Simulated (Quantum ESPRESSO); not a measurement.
# Collinear magnetic orders of PrTl with Quantum ESPRESSO

Aim: find out which collinear order of PrTl costs least.

Method: PBE with U = 6 eV on Pr f (atomic projectors); plane waves with SSSP 1.3 efficiency PBE potentials, no spin-orbit coupling, in Quantum ESPRESSO 7.5.

This is a report of a sequence of runs, with most program output left out.

## 1. The starting structure

Symmetry: Pm-3m, No. 221, cubic system. The conventional cell has a = 3.916 Å, b = 3.916 Å, c = 3.916 Å, α = 90.00°, β = 90.00°, γ = 90.00°. Nearest to Pr lie 8 Tl at 3.39 Å. Tl has 8 Pr at 3.39 Å nearest. Farther neighbours are not listed.

The cell comes from Materials Project 2023-11-01, a database of computed structures, and need not be the stable phase.

## 2. Run 1, typed as ferro +

The signs are those of the starting moments on the seeded atoms, the atoms that are given a moment.

Input file pw.in:

```
&CONTROL
  calculation = 'scf'
  prefix = 'pwscf'
  outdir = './tmp'
  pseudo_dir = './pseudo'
  disk_io = 'nowf'
/
&SYSTEM
  ibrav = 0
  nat = 2
  ntyp = 2
  ecutwfc = 50
  ecutrho = 400
  nbnd = 21
  occupations = 'smearing'
  smearing = 'fd'
  degauss = 0.00734986
  nspin = 2
  starting_magnetization(1) = 0.1538
  starting_magnetization(2) = 0
/
&ELECTRONS
  conv_thr = 4d-09
  electron_maxstep = 150
  mixing_beta = 0.3
/
ATOMIC_SPECIES
Pr    140.9077 Pr.paw.z_13.atompaw.wentzcovitch.v1.2.upf
Tl    204.3800 Tl_pbe_v1.2.uspp.F.UPF
CELL_PARAMETERS bohr
   7.3994694392    0.0000000000    0.0000000000
   0.0000000000    7.3994694392    0.0000000000
   0.0000000000    0.0000000000    7.3994694392
ATOMIC_POSITIONS crystal
Pr      0.0000000000    0.0000000000    0.0000000000
Tl      0.5000000000    0.5000000000    0.5000000000
K_POINTS automatic
8 8 8 0 0 0
HUBBARD {atomic}
U Pr-4f 6.0000
```

Run with:

```sh
OMP_NUM_THREADS=1 mpirun -n 2 pw.x -nk 2 -in pw.in > pw.out
```

The job ended after 1.8 min (2 MPI ranks of Arm Neoverse V2, shared host; peak memory 0.71 GiB).

Spin moment in the atom's sphere by atom:

```tsv
atom	spin moment in the atom's sphere (μB)
Pr1	2.41
Tl2	0.03
```

This step gave:

- smearing term TS: 0.2304 eV
- magnetization: 2.712 μB
- absolute magnetization: 2.717 μB
- final state: ferromagnetic

## 3. Run 2, typed as antiferro q=(0,0,1/2) +−

The cell is doubled to 4 atoms to hold this order. The wavevector q is in fractions of the reciprocal vectors of the crystal's primitive cell, as the cells of these inputs are built from it; moments change sign between cells as cos(2π q·R).

Input file pw.in:

```
&CONTROL
  calculation = 'scf'
  prefix = 'pwscf'
  outdir = './tmp'
  pseudo_dir = './pseudo'
  disk_io = 'nowf'
/
&SYSTEM
  ibrav = 0
  nat = 4
  ntyp = 3
  ecutwfc = 50
  ecutrho = 400
  nbnd = 35
  occupations = 'smearing'
  smearing = 'fd'
  degauss = 0.00734986
  nspin = 2
  starting_magnetization(1) = 0.1538
  starting_magnetization(2) = -0.1538
  starting_magnetization(3) = 0
/
&ELECTRONS
  conv_thr = 8d-09
  electron_maxstep = 150
  mixing_beta = 0.3
/
ATOMIC_SPECIES
Pr1   140.9077 Pr.paw.z_13.atompaw.wentzcovitch.v1.2.upf
Pr2   140.9077 Pr.paw.z_13.atompaw.wentzcovitch.v1.2.upf
Tl    204.3800 Tl_pbe_v1.2.uspp.F.UPF
CELL_PARAMETERS bohr
   7.3994694392    0.0000000000    0.0000000000
   0.0000000000    7.3994694392    0.0000000000
   0.0000000000    0.0000000000   14.7989388784
ATOMIC_POSITIONS crystal
Pr1     0.0000000000    0.0000000000    0.0000000000
Pr2     0.0000000000    0.0000000000    0.5000000000
Tl      0.5000000000    0.5000000000    0.2500000000
Tl      0.5000000000    0.5000000000    0.7500000000
K_POINTS automatic
8 8 4 0 0 0
HUBBARD {atomic}
U Pr1-4f 6.0000
U Pr2-4f 6.0000
```

Elapsed: 22 min, on 2 MPI ranks; peak memory 1.5 GiB.

Residual by cycle:

cycle, log10 residual and a bar from the least value:
```
        1        0.9 #########################
        8        1.1 ###########################
       15        1.3 ############################
       22        1.6 ##############################
       29        1.2 ###########################
       36        0.0 ####################
       42       -2.7 ##
       49       -3.0 
       56       -3.1 
       63       -2.5 ###
       70       -2.6 ###
       77       -1.5 ##########
```

The run was cut off at its time limit.

After 77 cycles the residual stands at 0.034.

## 4. Start 3: antiferro q=(1/2,1/2,1/2) +−

This order needs a doubled cell of 4 atoms.

Changes to pw.in since step 3:

```diff
@@ -32,12 +32,12 @@
 CELL_PARAMETERS bohr
-   7.3994694392    0.0000000000    0.0000000000
-   0.0000000000    7.3994694392    0.0000000000
-   0.0000000000    0.0000000000   14.7989388784
+  14.7989388784    0.0000000000    0.0000000000
+   7.3994694392    7.3994694392    0.0000000000
+   7.3994694392    0.0000000000    7.3994694392
 ATOMIC_POSITIONS crystal
 Pr1     0.0000000000    0.0000000000    0.0000000000
-Pr2     0.0000000000    0.0000000000    0.5000000000
-Tl      0.5000000000    0.5000000000    0.2500000000
-Tl      0.5000000000    0.5000000000    0.7500000000
+Pr2     0.5000000000    0.0000000000    0.0000000000
+Tl      0.7500000000    0.5000000000    0.5000000000
+Tl      0.2500000000    0.5000000000    0.5000000000
 K_POINTS automatic
-8 8 4 0 0 0
+4 8 8 0 0 0
 HUBBARD {atomic}
```

Wall time 8.3 min (2 MPI ranks); peak memory 1.4 GiB; 17 min of CPU time.

Spin moment in the atom's sphere by atom:

```tsv
atom	spin moment in the atom's sphere (μB)
Pr1	2.21
Pr2	-2.21
Tl3	0.00
Tl4	0.00
```

Read from the output:

* smearing term TS: 0.5115 eV
* magnetization: -0.008 μB
* absolute magnetization: 4.58 μB
* final state: antiferromagnetic

## 5. Run 4 (antiferro q=(0,1/2,1/2) +−)

The cell is doubled to 4 atoms to hold this order.

Changes to pw.in since step 4:

```diff
@@ -32,12 +32,12 @@
 CELL_PARAMETERS bohr
-  14.7989388784    0.0000000000    0.0000000000
-   7.3994694392    7.3994694392    0.0000000000
-   7.3994694392    0.0000000000    7.3994694392
+   7.3994694392    0.0000000000    0.0000000000
+   0.0000000000   14.7989388784    0.0000000000
+   0.0000000000    7.3994694392    7.3994694392
 ATOMIC_POSITIONS crystal
 Pr1     0.0000000000    0.0000000000    0.0000000000
-Pr2     0.5000000000    0.0000000000    0.0000000000
-Tl      0.7500000000    0.5000000000    0.5000000000
-Tl      0.2500000000    0.5000000000    0.5000000000
+Pr2     0.0000000000    0.5000000000    0.0000000000
+Tl      0.5000000000    0.0000000000    0.5000000000
+Tl      0.5000000000    0.5000000000    0.5000000000
 K_POINTS automatic
-4 8 8 0 0 0
+8 4 8 0 0 0
 HUBBARD {atomic}
```

Run time: 23 min. Hardware: 2 MPI ranks; peak memory 1.6 GiB.

Residual by cycle:

cycle, log10 residual and a bar from the least value:
```
        1        0.9 #########################
        8        1.4 ##############################
       15        1.2 ############################
       21        1.3 #############################
       28        0.7 ######################
       35        0.9 #########################
       42        1.1 ###########################
       49        0.8 ########################
       56       -0.2 #############
       62        0.8 ########################
       69        0.0 ###############
       76       -1.4
```

The run was cut off at its time limit.

After 76 cycles the residual stands at 0.043.

## 6. The states side by side

An order is kept where moments of 0.15 μB or more survive with the typed signs; meshes match where a doubled cell samples the same k points as the first cell.

Orders:

```tsv
start	final state	typed order kept	energy over the lowest (meV a seeded atom)	largest site moment (μB)	net moment (μB a cell of the first run)	mesh matched	CPU time (s)
ferro +	ferromagnetic	yes	0	2.408	2.712	yes	213.9
antiferro q=(1/2,1/2,1/2) +-	antiferromagnetic	yes	40.74	2.211	0.004172	yes	1001
```

## 7. Occupations of the corrected shells in the lowest state

Occupations of the Hubbard shells:

```tsv
block	type	shell	spin	electrons	occupation numbers
1	Pr	4f	up	2.241	0.005 0.005 0.005 0.411 0.411 0.411 0.995
1	Pr	4f	down	0.0205	0.002 0.002 0.002 0.004 0.004 0.004 0.004
```

## 8. What came out

- lowest state found: ferromagnetic (from ferro +)
- largest site moment: 2.41 μB
- next state with moments: antiferromagnetic, 40.7 meV a seeded atom higher

**Reading.** The smearing terms TS of the orders run from 230 to 256 meV a seeded atom, so the differences would change at a smaller width: an order with a larger TS is lowered more by the smearing. Only these 2 starts were compared; other wavevectors, canted and longer-period orders were not. 2 further starts did not converge. Open 4f shells have many stationary orbital fillings, so the state need not be the lowest, and spin-only moments miss the orbital part. Energies are free energies at an electronic temperature of 1160 K, which lowers moments and differences where the moments are itinerant. Degenerate orbitals of a corrected shell are partly filled. Whether a state of lower symmetry lies under this one was not tested; under a U it often does.

[Logs and program files are shortened in this print: banners, set-up blocks, solver, clock and traceback lines can be left out without a mark of their own.]

[Logs are printed without paths, hosts, clocks, repeated set-up lines and the standing remarks that a program may print on its own settings, such as how far it seeks lower states.]

[Hosts, paths, dates, database ids (printed as entryN), source tags and the programs' standing remarks are cut or masked in the printed files.]

[Where a cell is said to come from a database of computed structures, the database is the Materials Project.]
